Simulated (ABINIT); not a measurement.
# Li3OBr (Pm-3m): G0W0 in ABINIT against the plane-wave cutoff, part 2 of 2

Wanted: the cheapest plane-wave cutoff that holds the gap of Li3OBr (Pm-3m).

ABINIT 10.8.3; LDA and many-body steps on it, plane waves. Known limits of the many-body steps: not at the basis limit; no spin-orbit coupling; coarse k mesh.

So far. Step 5 (Empty states on the mesh, 2×2×2 mesh, 40 bands): On this mesh the gap is 4.252 eV. Step 6 (Screening, 2×2×2 mesh, 36 bands, screening to 106.1 eV): Local fields lower ε∞ by 11 %. On a Γ-centred mesh this coarse the value itself is usually too large, while a short band sum pulls it down.

### Step 8. Screening, 2×2×2 mesh, 36 bands, screening to 106.1 eV

This step: RPA screening on LDA, plane waves, norm-conserving pseudopotentials.

Contents of run.abi:

```
acell 3*1.0 Angstrom
rprim 
  3.948643000000 0.000000000000 0.000000000000
  0.000000000000 3.948643000000 0.000000000000
  0.000000000000 0.000000000000 3.948643000000
ntypat 3
znucl 3 35 8
natom 5
typat 1 1 1 2 3
xred 
  0.500000000000 0.000000000000 0.000000000000
  0.000000000000 0.000000000000 0.500000000000
  0.000000000000 0.500000000000 0.000000000000
  0.500000000000 0.500000000000 0.500000000000
  0.000000000000 0.000000000000 0.000000000000
pp_dirpath "pseudos"
pseudos "Li.upf, Br.upf, O.upf"
ecut 29
ngkpt 2 2 2
nshiftk 1
shiftk 0 0 0
kptopt 1
chksymbreak 0
istwfk *1
occopt 1
irdwfk 1
optdriver 3
nband 36
ecuteps 3.9
inclvkb 2
awtr 1
symchi 1
indata_prefix "in"
outdata_prefix "out"
tmpdata_prefix "tmp"
```

Command:

```
> OMP_NUM_THREADS=1 mpirun -n 4 abinit run.abi > log
```

Numbers of over 12 decimals in the logs are rounded to 6 here.

Log:

```text
.Version 10.8.3 of ABINIT. v10.8.2 released Aug 2026.

 Symmetries : space group Pm -3 m (#221); Bravais cP (primitive cubic)
[... echo of the input left out ...]
== DATASET  1 ==================================================================
-   mpi_nproc: 4, omp_nthreads: 1 (-1 if OMP is not activated)

--- !DatasetInfo
iteration_state: {dtset: 1, }
dimensions: {natom: 5, nkpt: 4, mband: 36, nsppol: 1, nspinor: 1, nspden: 1, mpw: 3136, }
cutoff_energies: {ecut:  29.0, pawecutdg:  -1.0, }
electrons: {nelect:   2.20000000E+01, charge:   0.00000000E+00, occopt:   1.00000000E+00, tsmear:   1.00000000E-02, }

 SCREENING: Calculation of the susceptibility and dielectric matrices

 Based on a program developped by R.W. Godby, V. Olevano, G. Onida, and L. Reining.
 Incorporated in ABINIT by V. Olevano, G.-M. Rignanese, and M. Torrent.
.Using double precision arithmetic ; gwpc =  8

[... cell and pseudopotentials left out ...]
--------------------------------------------------------------------------------

 ==== K-mesh for the wavefunctions ====
 Number of points in the irreducible wedge :     4
[... list of points left out ...]
 Together with 48 symmetry operations and time-reversal symmetry
 yields     8 points in the full Brillouin Zone.

 ==== Q-mesh for the screening function ====
 Number of points in the irreducible wedge :     4
[... list of points left out ...]
 Together with 48 symmetry operations and time-reversal symmetry
 yields     8 points in the full Brillouin Zone.

 setmesh: FFT mesh size selected  =    25x   25x   25
          total number of points  =        15625

 vcoul_init : cutoff-mode = AUXILIARY_FUNCTION
 q-points for optical limit:   1
     1)      0.000010    0.000020    0.000030

- screening: taking advantage of time-reversal symmetry
- Maximum band index for partially occupied states nbvw = 11
- Remaining bands to be divided among processors   nbcw = 25
- Number of bands treated by each node ~6

 Number of electrons calculated from density =   22.0000; Expected =   22.0000
 average of density, n =  0.052952
 r_s =    1.6520
 omega_plasma =   22.1971 [eV]

 calculating chi0 at frequencies [eV] :
  1    0.000000E+00    0.000000E+00
  2    0.000000E+00    2.219713E+01

--------------------------------------------------------------------------------
  q-point number  1        q = ( 0.000000, 0.000000, 0.000000) [r.l.u.]
--------------------------------------------------------------------------------
[... chi0 elements left out ...]
 For q-point:  0.000010 0.000020 0.000030
  dielectric constant =   4.4700
  dielectric constant without local fields =   5.0102

  Average fulfillment of the sum rule on Im[epsilon] for q-point    1 :     35.43  [%]
[... wings left out ...]
  q-point number  2        q = ( 0.500000, 0.000000, 0.000000) [r.l.u.]
--------------------------------------------------------------------------------
[... chi0 elements left out ...]
  Average fulfillment of the sum rule on Im[epsilon] for q-point    2 :     48.83  [%]

 [... 2 further q-points ...]
```

The job ended after 5.6 s (4 MPI ranks of Arm Neoverse N1, shared host; peak memory 0.36 GiB).

Numbers from this step:

```
ε∞ with local fields, on this mesh, along the program's q direction : 4.47
the same without local fields                                       : 5.010
plasma frequency                                                    : 22.20 eV
plane waves in the screening matrix                                 : 171
```

### Step 9. 29 Ha

The self-energy is evaluated for the states that the input lists, and the levels follow from it, in one-shot runs by the linearised quasiparticle equation.

This step: G0W0 on LDA, plane waves, norm-conserving pseudopotentials.

Edit run.abi of step 8 so:

```diff
@@ -26,8 +26,17 @@
 irdwfk 1
-optdriver 3
+optdriver 4
 nband 36
+gwcalctyp 0
+ecutsigx 29
+symsigma 1
+nkptgw 2
+kptgw 
+  0.5000000000 0.5000000000 0.0000000000
+  0.0000000000 0.0000000000 0.0000000000
+bdgw 
+  10 13
+  9 14
 ecuteps 3.9
-inclvkb 2
-awtr 1
-symchi 1
+irdscr 1
+ppmodel 1
 indata_prefix "in"
```

Log:

```text
.Version 10.8.3 of ABINIT. v10.8.2 released Aug 2026.

 Symmetries : space group Pm -3 m (#221); Bravais cP (primitive cubic)
[... echo of the input left out ...]
== DATASET  1 ==================================================================
-   mpi_nproc: 4, omp_nthreads: 1 (-1 if OMP is not activated)

--- !DatasetInfo
iteration_state: {dtset: 1, }
dimensions: {natom: 5, nkpt: 4, mband: 36, nsppol: 1, nspinor: 1, nspden: 1, mpw: 3136, }
cutoff_energies: {ecut:  29.0, pawecutdg:  -1.0, }
electrons: {nelect:   2.20000000E+01, charge:   0.00000000E+00, occopt:   1.00000000E+00, tsmear:   1.00000000E-02, }

 SIGMA: Calculation of the GW corrections

 Based on a program developped by R.W. Godby, V. Olevano, G. Onida, and L. Reining.
 Incorporated in ABINIT by V. Olevano, G.-M. Rignanese, and M. Torrent.
.Using double precision arithmetic ; gwpc =  8

[... cell and pseudopotentials left out ...]
--------------------------------------------------------------------------------

 ==== K-mesh for the wavefunctions ====
 Number of points in the irreducible wedge :     4
[... list of points left out ...]
 Together with 48 symmetry operations and time-reversal symmetry
 yields     8 points in the full Brillouin Zone.

 ==== Q-mesh for screening function ====
 Number of points in the irreducible wedge :     4
[... list of points left out ...]
 Together with 48 symmetry operations and time-reversal symmetry
 yields     8 points in the full Brillouin Zone.

 vcoul_init : cutoff-mode = AUXILIARY_FUNCTION
 q-points for optical limit:   1
     1)      0.000010    0.000020    0.000030
 setmesh: FFT mesh size selected  =    40x   40x   40
          total number of points  =        64000

 Number of electrons calculated from density =   22.0000; Expected =   22.0000
[...]
number of omega for Sigma on real axis              0
 max omega for Sigma on real axis  [eV]           0.00
 zcut for avoiding poles [eV]                     0.10

 EPSILON^-1 parameters (SCR file):
 dimension of the eps^-1 matrix on file            171
 dimension of the eps^-1 matrix used               171
 number of plane-waves for wavefunctions          3071
 number of bands                                    36
 number of q-points in IBZ                           4
 number of frequencies                               2
 number of real frequencies                          1
 number of imag frequencies                          1

 matrix elements of self-energy operator (all in [eV])

 Perturbative Calculation

--- !SelfEnergy_ee
iteration_state: {dtset: 1, }
kpoint     : [   0.500,    0.500,    0.000, ]
spin       : 1
KS_gap     :    4.258
QP_gap     :    6.061
Delta_QP_KS:    1.803
data: !SigmaeeData |
     Band     E0 <VxcDFT>   SigX SigC(E0)      Z dSigC/dE  Sig(E)    E-E0       E
       10   1.875 -17.928 -22.828   4.536   0.773  -0.294 -18.209  -0.282   1.593
       11   1.875 -17.928 -22.828   4.536   0.773  -0.294 -18.209  -0.282   1.593
       12   6.133  -8.594  -3.577  -3.206   0.840  -0.190  -7.072   1.522   7.655
[...]
--- !SelfEnergy_ee
iteration_state: {dtset: 1, }
kpoint     : [   0.000,    0.000,    0.000, ]
spin       : 1
KS_gap     :    4.877
QP_gap     :    6.696
Delta_QP_KS:    1.819
data: !SigmaeeData |
     Band     E0 <VxcDFT>   SigX SigC(E0)      Z dSigC/dE  Sig(E)    E-E0       E
[...]
13   8.015  -8.679  -3.734  -3.195   0.838  -0.194  -7.213   1.466   9.481
       14   8.015  -8.679  -3.734  -3.195   0.838  -0.194  -7.213   1.466   9.481

== END DATASET(S) ==============================================================
================================================================================

 -outvars: echo values of variables after computation  --------
           etotal      0.0000000000E+00
            nband          36
             nkpt           4
          spgroup         221
 [... the other variables as echoed above ...]

 Calculation completed.
```

Run time: 5.1 s. Hardware: 4 MPI ranks; peak memory 0.32 GiB.

This step gave:

```
G0W0 gap on the points computed              : 6.062 eV
starting gap on the mesh                     : 4.258 eV
k of the valence top                         : 0.5, 0.5, 0
k of the conduction bottom                   : 0.5, 0.5, 0
Z at the valence top                         : 0.773
Z at the conduction bottom                   : 0.84
least direct G0W0 gap on the computed points : 6.062 eV
```

The gap on the mesh goes from 4.26 eV to 6.06 eV, a correction of +1.80 eV.

### Step 10. Screening, 2×2×2 mesh, 36 bands, screening to 106.1 eV

This step: RPA screening on LDA, plane waves, norm-conserving pseudopotentials.

Edit run.abi of step 9 so:

```diff
@@ -17,3 +17,3 @@
 pseudos "Li.upf, Br.upf, O.upf"
-ecut 29
+ecut 36
 ngkpt 2 2 2
@@ -26,17 +26,8 @@
 irdwfk 1
-optdriver 4
+optdriver 3
 nband 36
-gwcalctyp 0
-ecutsigx 29
-symsigma 1
-nkptgw 2
-kptgw 
-  0.5000000000 0.5000000000 0.0000000000
-  0.0000000000 0.0000000000 0.0000000000
-bdgw 
-  10 13
-  9 14
 ecuteps 3.9
-irdscr 1
-ppmodel 1
+inclvkb 2
+awtr 1
+symchi 1
 indata_prefix "in"
```

Log:

```text
.Version 10.8.3 of ABINIT. v10.8.2 released Aug 2026.

 Symmetries : space group Pm -3 m (#221); Bravais cP (primitive cubic)
[... echo of the input left out ...]
== DATASET  1 ==================================================================
-   mpi_nproc: 4, omp_nthreads: 1 (-1 if OMP is not activated)

--- !DatasetInfo
iteration_state: {dtset: 1, }
dimensions: {natom: 5, nkpt: 4, mband: 36, nsppol: 1, nspinor: 1, nspden: 1, mpw: 4337, }
cutoff_energies: {ecut:  36.0, pawecutdg:  -1.0, }
[...]
--------------------------------------------------------------------------------
[... chi0 elements left out ...]
 For q-point:  0.000010 0.000020 0.000030
  dielectric constant =   4.4699
  dielectric constant without local fields =   5.0096

  Average fulfillment of the sum rule on Im[epsilon] for q-point    1 :     35.42  [%]
[... wings left out ...]
  q-point number  2        q = ( 0.500000, 0.000000, 0.000000) [r.l.u.]
--------------------------------------------------------------------------------
[... chi0 elements left out ...]
  Average fulfillment of the sum rule on Im[epsilon] for q-point    2 :     48.63  [%]

 [... 2 further q-points ...]
```

Elapsed: 6 s, on 4 MPI ranks; peak memory 0.24 GiB.

This step gave:

```
ε∞ with local fields, on this mesh, along the program's q direction : 4.470
the same without local fields                                       : 5.010
plasma frequency                                                    : 22.20 eV
plane waves in the screening matrix                                 : 171
```

### Step 11. 36 Ha

This step: G0W0 on LDA, plane waves, norm-conserving pseudopotentials.

Edit run.abi of step 10 so:

```diff
@@ -26,8 +26,17 @@
 irdwfk 1
-optdriver 3
+optdriver 4
 nband 36
+gwcalctyp 0
+ecutsigx 36
+symsigma 1
+nkptgw 2
+kptgw 
+  0.5000000000 0.5000000000 0.0000000000
+  0.0000000000 0.0000000000 0.0000000000
+bdgw 
+  10 13
+  9 14
 ecuteps 3.9
-inclvkb 2
-awtr 1
-symchi 1
+irdscr 1
+ppmodel 1
 indata_prefix "in"
```

Log:

```text
.Version 10.8.3 of ABINIT. v10.8.2 released Aug 2026.

 Symmetries : space group Pm -3 m (#221); Bravais cP (primitive cubic)
[... echo of the input left out ...]
== DATASET  1 ==================================================================
-   mpi_nproc: 4, omp_nthreads: 1 (-1 if OMP is not activated)

--- !DatasetInfo
iteration_state: {dtset: 1, }
dimensions: {natom: 5, nkpt: 4, mband: 36, nsppol: 1, nspinor: 1, nspden: 1, mpw: 4337, }
cutoff_energies: {ecut:  36.0, pawecutdg:  -1.0, }
[...]
Band     E0 <VxcDFT>   SigX SigC(E0)      Z dSigC/dE  Sig(E)    E-E0       E
[...]
13   8.012  -8.680  -3.736  -3.194   0.838  -0.193  -7.212   1.468   9.480
       14   8.012  -8.680  -3.736  -3.194   0.838  -0.193  -7.212   1.468   9.480

== END DATASET(S) ==============================================================
================================================================================

 -outvars: echo values of variables after computation  --------
           etotal      0.0000000000E+00
            nband          36
             nkpt           4
          spgroup         221
 [... the other variables as echoed above ...]

 Calculation completed.
```

Run time: 5.6 s. Hardware: 4 MPI ranks; peak memory 0.23 GiB; 22 s of CPU time.

Numbers from this step:

* G0W0 gap on the points computed: 6.055 eV
* starting gap on the mesh: 4.253 eV
* k of the valence top: 0.5, 0.5, 0
* k of the conduction bottom: 0.5, 0.5, 0
* least direct G0W0 gap on the computed points: 6.055 eV

Against the run before, the gap moves by −0.007 eV.

### Step 12. Screening, 2×2×2 mesh, 36 bands, screening to 106.1 eV

This step: RPA screening on LDA, plane waves, norm-conserving pseudopotentials.

Edit run.abi of step 11 so:

```diff
@@ -17,3 +17,3 @@
 pseudos "Li.upf, Br.upf, O.upf"
-ecut 36
+ecut 45
 ngkpt 2 2 2
@@ -26,17 +26,8 @@
 irdwfk 1
-optdriver 4
+optdriver 3
 nband 36
-gwcalctyp 0
-ecutsigx 36
-symsigma 1
-nkptgw 2
-kptgw 
-  0.5000000000 0.5000000000 0.0000000000
-  0.0000000000 0.0000000000 0.0000000000
-bdgw 
-  10 13
-  9 14
 ecuteps 3.9
-irdscr 1
-ppmodel 1
+inclvkb 2
+awtr 1
+symchi 1
 indata_prefix "in"
```

Log:

```text
.Version 10.8.3 of ABINIT. v10.8.2 released Aug 2026.

 Symmetries : space group Pm -3 m (#221); Bravais cP (primitive cubic)
[... echo of the input left out ...]
== DATASET  1 ==================================================================
-   mpi_nproc: 4, omp_nthreads: 1 (-1 if OMP is not activated)

--- !DatasetInfo
iteration_state: {dtset: 1, }
dimensions: {natom: 5, nkpt: 4, mband: 36, nsppol: 1, nspinor: 1, nspden: 1, mpw: 6031, }
cutoff_energies: {ecut:  45.0, pawecutdg:  -1.0, }
[...]
--------------------------------------------------------------------------------
[... chi0 elements left out ...]
 For q-point:  0.000010 0.000020 0.000030
  dielectric constant =   4.4698
  dielectric constant without local fields =   5.0093

  Average fulfillment of the sum rule on Im[epsilon] for q-point    1 :     35.42  [%]
[... wings left out ...]
  q-point number  2        q = ( 0.500000, 0.000000, 0.000000) [r.l.u.]
--------------------------------------------------------------------------------
[... chi0 elements left out ...]
  Average fulfillment of the sum rule on Im[epsilon] for q-point    2 :     48.68  [%]

 [... 2 further q-points ...]
```

It took 7.3 s on 4 MPI ranks; peak memory 0.63 GiB; 29 s of CPU time.

Numbers from this step:

```yaml
eps_infinity_with_local_fields_on_this_mesh_along_the_program_s_q_direction: 4.470
the_same_without_local_fields: 5.009
plasma_frequency: 22.20 eV
plane_waves_in_the_screening_matrix: 171
```

### Step 13. 45 Ha

This step: G0W0 on LDA, plane waves, norm-conserving pseudopotentials.

Edit run.abi of step 12 so:

```diff
@@ -26,8 +26,17 @@
 irdwfk 1
-optdriver 3
+optdriver 4
 nband 36
+gwcalctyp 0
+ecutsigx 45
+symsigma 1
+nkptgw 2
+kptgw 
+  0.5000000000 0.5000000000 0.0000000000
+  0.0000000000 0.0000000000 0.0000000000
+bdgw 
+  10 13
+  9 14
 ecuteps 3.9
-inclvkb 2
-awtr 1
-symchi 1
+irdscr 1
+ppmodel 1
 indata_prefix "in"
```

Log:

```text
.Version 10.8.3 of ABINIT. v10.8.2 released Aug 2026.

 Symmetries : space group Pm -3 m (#221); Bravais cP (primitive cubic)
[... echo of the input left out ...]
== DATASET  1 ==================================================================
-   mpi_nproc: 4, omp_nthreads: 1 (-1 if OMP is not activated)

--- !DatasetInfo
iteration_state: {dtset: 1, }
dimensions: {natom: 5, nkpt: 4, mband: 36, nsppol: 1, nspinor: 1, nspden: 1, mpw: 6031, }
cutoff_energies: {ecut:  45.0, pawecutdg:  -1.0, }
[...]
Band     E0 <VxcDFT>   SigX SigC(E0)      Z dSigC/dE  Sig(E)    E-E0       E
[...]
13   8.012  -8.680  -3.736  -3.195   0.838  -0.194  -7.215   1.465   9.477
       14   8.012  -8.680  -3.736  -3.195   0.838  -0.194  -7.215   1.465   9.477

== END DATASET(S) ==============================================================
================================================================================

 -outvars: echo values of variables after computation  --------
           etotal      0.0000000000E+00
            nband          36
             nkpt           4
          spgroup         221
 [... the other variables as echoed above ...]

 Calculation completed.
```

Run time: 6.2 s. Hardware: 4 MPI ranks; peak memory 0.65 GiB; 24 s of CPU time.

Numbers from this step:

```
G0W0 gap on the points computed              : 6.065 eV
starting gap on the mesh                     : 4.252 eV
k of the valence top                         : 0.5, 0.5, 0
k of the conduction bottom                   : 0.5, 0.5, 0
least direct G0W0 gap on the computed points : 6.065 eV
```

Against the run before, the gap moves by +0.010 eV.

### Step 14. The runs together

Times are wall times on 4 MPI ranks of Arm Neoverse N1, shared host, good to a factor of about two. A run's time includes the screening step that it read.

| run | mesh | bands | screening cutoff (eV) | DFT gap (eV) | gap on the mesh (eV) | direct (eV) | ε∞ used | time |
| --- | --- | --- | --- | --- | --- | --- | --- | --- |
| 22 Ha | 2×2×2 | 36 | 106.1 | 4.242 | 6.048 | 6.048 | 4.50 | 9.2 s |
| 29 Ha | 2×2×2 | 36 | 106.1 | 4.258 | 6.062 | 6.062 | 4.47 | 11 s |
| 36 Ha | 2×2×2 | 36 | 106.1 | 4.253 | 6.055 | 6.055 | 4.47 | 12 s |
| 45 Ha | 2×2×2 | 36 | 106.1 | 4.252 | 6.065 | 6.065 | 4.47 | 14 s |

### Step 15. What came out

```yaml
22_ha: 6.048 eV
29_ha: 6.062 eV
36_ha: 6.055 eV
45_ha: 6.065 eV
known_limits: not at the basis limit; no spin-orbit coupling; coarse k mesh
```

**Reading.** The setting moved: plane-wave cutoff. From 22 Ha to 45 Ha the gap moves by +0.02 eV. The last step still moves it by +0.010 eV. Bands and screening cutoff are coupled, so a series along one setting does not show full convergence. Bands and cutoff are finite, so the gap is not at the basis limit. The miss can reach some tenths of an eV and take either sign; the mesh is an error of its own. In the G0W0 runs levels were corrected at 2 k points alone, so a gap called «on the mesh» is the least over those, and an edge elsewhere would be missed. The 2×2×2 mesh is coarse for this cell, which bears on the long-range parts of exchange and screening. The many-body steps are scalar-relativistic: spin-orbit coupling is not in them.

[Paths, hosts, dates, memory and timing lines, banners, echoed tables and standing remarks are left out of the program output.]

[Logs are printed without paths, hosts, clocks, repeated set-up lines and the standing remarks that a program may print on its own settings, such as how far it seeks lower states.]

[Runs of the session that timed out or met a known fault of the program may be left out.]

[Hosts, paths, dates, database ids (printed as entryN), source tags and the programs' standing remarks are cut or masked in the printed files.]

[G0W0 gaps are taken among the corrected bands and points alone; a level outside them can change the order at an edge.]

[Where the unnamed code stands beside ABINIT at settings called matched, ABINIT's density can come from a denser mesh and the files from another edition; pairs whose starting gaps differed by over 0.03 eV were left out, so agreement reads better than it is.]
